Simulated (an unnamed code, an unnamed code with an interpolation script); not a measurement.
# Settings in Wannier-interpolated G0W0: BiOBr (P4/nmm), part 2 of 2

Wanted: errors and cost of interpolated bands of BiOBr (P4/nmm) under coarser or faulty settings.

unnamed code; maximally localised Wannier functions, LDA, plane waves, PAW; PAW set soft_1. Known limits of the many-body steps: not at the basis limit; no spin-orbit coupling; coarse k mesh.

So far. Step 3 (Wannier model on 4×4×2): Near the gap the model misses directly solved bands by 9.5 meV r.m.s. and by 74 meV at most in the window tested. This tests the starting bands, not the corrections carried with them.

The database entry behind the starting cell differs from later determinations by our own check (0.1 to 0.3 % short, probably kX units), so it need not match the best structure at ambient conditions.

## 5. G0W0: 4×4×2 mesh, 516 empty bands, screening to 150 eV, PAW set soft_1 files

G0W0 replaces the xc potential by the self-energy, built once from these orbitals. Only a window of levels is corrected, while the sums run over the empty bands that the input names.

This step: G0W0 on LDA, plane waves, PAW; PAW set soft_1.

input.yaml reads:

```yaml
crystal:
  lattice:
    - [3.916, 0.0, 0.0]
    - [0.0, 3.916, 0.0]
    - [0.0, 0.0, 8.077]
  atoms:
    - { symbol: Bi, position: [0.0, 0.5, 0.154] }
    - { symbol: Bi, position: [0.5, 0.0, 0.846] }
    - { symbol: Br, position: [0.0, 0.5, 0.653] }
    - { symbol: Br, position: [0.5, 0.0, 0.347] }
    - { symbol: O, position: [0.0, 0.0, 0.0] }
    - { symbol: O, position: [0.5, 0.5, 0.0] }
kpoints:
  mp_grid: { grid: [4, 4, 2] }
hamiltonian:
  xc: lda
  pseudopotentials: { kind: paw, paw: { folder: soft_1 }, xc_functional: pbe }
scf:
  occupations: { method: fixed }
gw:
  n_empty_bands: 516
  ecut_chi: 150.0
  qp_bands: [v12, c5]
  screening: { model: contour_deformation }
```

The run is started by

```console
$ dft run input.yaml --threads 3 --pin off --max-ram 92160MiB --backend cuda --events-out ev --progress --plain --runs-dir out --devices 1 --max-vram 13GiB
```

Numbers of over 12 decimals in the logs are rounded to 6 here.

The program printed:

```text
GPUs: using 1 of 1 available (devices: 1).
[...]
GPU FFT provider: cuFFT
GPU libraries: cuBLAS 13.8.2, cuFFT 12.4.0, cuSOLVER 12.3.4
Crystal: 6 atoms, lattice volume = 123.861 Å³
Basis set: ecut = 420 eV, 2419 PW (Γ)
Bands: 34, of which v1, the nominal top of the filled ones, is band 28 counted from 1 (27 counted from 0)
Symmetry: 16 space group operations
[...]
k-points: 12 of 32
[...]
0    24      6.2605   -19.6344     2.7933   -16.1123  0.7402     5.5194     5.5317  root
[...]
11    30     11.2480   -11.9204    -3.8253   -16.3622  0.7890    11.8693    11.8644  root
    11    31     12.5137   -11.8057    -4.2679   -16.9046  0.7672    13.3565    13.3446  root
    11    32     12.5137   -11.8057    -4.2679   -16.9046  0.7672    13.3565    13.3446  root
    11    33     12.9173   -11.4685    -4.1939   -16.4644  0.7661    13.7304    13.7192  root
[key lines of the parts left out:]
SCF converged after 8 iterations
Free energy (F): -30675.893350 eV
Fermi energy:    7.196486 eV
```

The job ended after 43 s (1 × NVIDIA H100 80GB HBM3 (shared by 6 runs) with 3 threads of AMD EPYC 7R13 (Zen 3), shared host; peak memory 1.5 GiB; 67 s of CPU time).

The G0W0 gap on the mesh is 3.199 eV.

## 6. G0W0: 4×4×2 mesh, 240 empty bands, screening to 90 eV, PAW set soft_1 files

Edit input.yaml of step 5 so:

```diff
@@ -20,4 +20,4 @@
 gw:
-  n_empty_bands: 516
-  ecut_chi: 150.0
+  n_empty_bands: 240
+  ecut_chi: 90
   qp_bands: [v12, c5]
```

The program printed:

```text
GPUs: using 1 of 1 available (devices: 1).
[...]
GPU FFT provider: cuFFT
GPU libraries: cuBLAS 13.8.2, cuFFT 12.4.0, cuSOLVER 12.3.4
Crystal: 6 atoms, lattice volume = 123.861 Å³
Basis set: ecut = 420 eV, 2419 PW (Γ)
Bands: 34, of which v1, the nominal top of the filled ones, is band 28 counted from 1 (27 counted from 0)
Symmetry: 16 space group operations
[...]
k-points: 12 of 32
[...]
0    24      6.2605   -19.6344     3.0062   -16.1123  0.7422     5.7386     5.7445  root
[...]
11    30     11.2480   -11.9204    -3.6205   -16.3622  0.7911    12.0783    12.0692  root
    11    31     12.5137   -11.8057    -4.0416   -16.9046  0.7694    13.5910    13.5710  root
    11    32     12.5137   -11.8057    -4.0416   -16.9046  0.7694    13.5910    13.5710  root
    11    33     12.9173   -11.4685    -3.9884   -16.4644  0.7683    13.9432    13.9248  root
[key lines of the parts left out:]
SCF converged after 8 iterations
Free energy (F): -30675.893350 eV
Fermi energy:    7.196486 eV
```

It took 18 s on 1 × NVIDIA H100 80GB HBM3 (shared by 6 runs) with 3 threads; peak memory 1.2 GiB.

The G0W0 gap on the mesh is 3.069 eV.

## 7. G0W0: 4×4×2 mesh, 516 empty bands, screening to 150 eV, plasmon pole, PAW set soft_1 files

Edit input.yaml of step 6 so:

```diff
@@ -20,5 +20,5 @@
 gw:
-  n_empty_bands: 240
-  ecut_chi: 90
+  n_empty_bands: 516
+  ecut_chi: 150.0
   qp_bands: [v12, c5]
-  screening: { model: contour_deformation }
+  screening: { model: godby_needs }
```

The program printed:

```text
GPUs: using 1 of 1 available (devices: 1).
[...]
GPU FFT provider: cuFFT
GPU libraries: cuBLAS 13.8.2, cuFFT 12.4.0, cuSOLVER 12.3.4
Crystal: 6 atoms, lattice volume = 123.861 Å³
Basis set: ecut = 420 eV, 2419 PW (Γ)
Bands: 34, of which v1, the nominal top of the filled ones, is band 28 counted from 1 (27 counted from 0)
Symmetry: 16 space group operations
[...]
k-points: 12 of 32
[...]
0    24      6.2605   -19.6344     2.7656   -16.1123  0.7869     5.5010     5.5040  root
[...]
11    30     11.2480   -11.9204    -3.7471   -16.3622  0.8122    11.9457    11.9426  root
    11    31     12.5137   -11.8057    -4.1413   -16.9046  0.7960    13.4768    13.4712  root
    11    32     12.5137   -11.8057    -4.1413   -16.9046  0.7960    13.4768    13.4712  root
    11    33     12.9173   -11.4685    -4.0861   -16.4644  0.7906    13.8254    13.8271  root
[key lines of the parts left out:]
SCF converged after 8 iterations
Free energy (F): -30675.893350 eV
Fermi energy:    7.196486 eV
```

Run time: 60 s. Hardware: 1 × NVIDIA H100 80GB HBM3 (shared by 6 runs) with 3 threads; peak memory 2.5 GiB.

The G0W0 gap on the mesh is 3.174 eV.

## 8. Interpolated results

Times are wall times on 1 × NVIDIA H100 80GB HBM3 (shared by 6 runs) with 3 threads of AMD EPYC 7R13 (Zen 3), shared host, good to a factor of about two.

| GW mesh | empty bands | cutoff (eV) | frequency | gap on mesh (eV) | gap over zone (eV) | direct gap (eV) | valence width (eV) | GW time |
| --- | --- | --- | --- | --- | --- | --- | --- | --- |
| 4×4×2 | 516 | 150 | contour deformation | 3.199 | 3.015 | 3.434 | 5.118 | 43 s |
| 4×4×2 | 240 | 90 | contour deformation | 3.069 | 2.884 | 3.314 | 5.247 | 18 s |
| 4×4×2 | 516 | 150 | plasmon pole | 3.174 | 2.983 | 3.464 | 5.382 | 60 s |

## 9. Outcome

```
4×4×2 mesh, 516 empty bands, screening to 150 eV, PAW set soft_1 files               : 3.02 eV
4×4×2 mesh, 240 empty bands, screening to 90 eV, PAW set soft_1 files                : 2.88 eV
4×4×2 mesh, 516 empty bands, screening to 150 eV, plasmon pole, PAW set soft_1 files : 2.98 eV
```

The largest change, −0.13 eV in the gap over the zone, comes with 4×4×2 mesh, 240 empty bands, screening to 90 eV, PAW set soft_1 files. The first run is a reference, not a converged one, and where a row moves several settings no single cause can be named. Coarser Wannier mesh (4×4×2): the miss near the gap goes from under 1 (the model on 8×8×4) to 10 meV and the total spread from 35.3 to 32.6 Å². With 4×4×2 mesh, 240 empty bands, screening to 90 eV, PAW set soft_1 files the gap over the zone moves by −0.13 eV and that on the mesh by −0.13 eV. With 4×4×2 mesh, 516 empty bands, screening to 150 eV, plasmon pole, PAW set soft_1 files the gap over the zone moves by −0.03 eV and that on the mesh by −0.03 eV. Gaps over the zone and on the mesh differ where an edge lies off the mesh, or where a GW run starts from another density: the starting gap over the zone is 2.045 eV, on the GW meshes it is 2.164 eV. The 4×4×2 mesh is coarse for this cell (its supercell is 16 Å along the shortest edge). The RPA ε∞ on it, from the LDA start, is 5.57 and 7.54; such meshes misread the long-range screening, most where the gap is narrow. Where an edge is built on 6p states of lead, bismuth or thallium, scalar-relativistic gaps usually stand too wide, by a few tenths to over one eV. The many-body steps are scalar-relativistic: spin-orbit coupling is not in them.

[Paths, hosts, dates, memory and timing lines, banners, echoed tables and standing remarks are left out of the program output.]

[Logs are printed without paths, hosts, clocks, repeated set-up lines and the standing remarks that a program may print on its own settings, such as how far it seeks lower states.]

[Runs of the session that timed out or met a known fault of the program may be left out.]

[Hosts, paths, dates, database ids (printed as entryN), source tags and the programs' standing remarks are cut or masked in the printed files.]
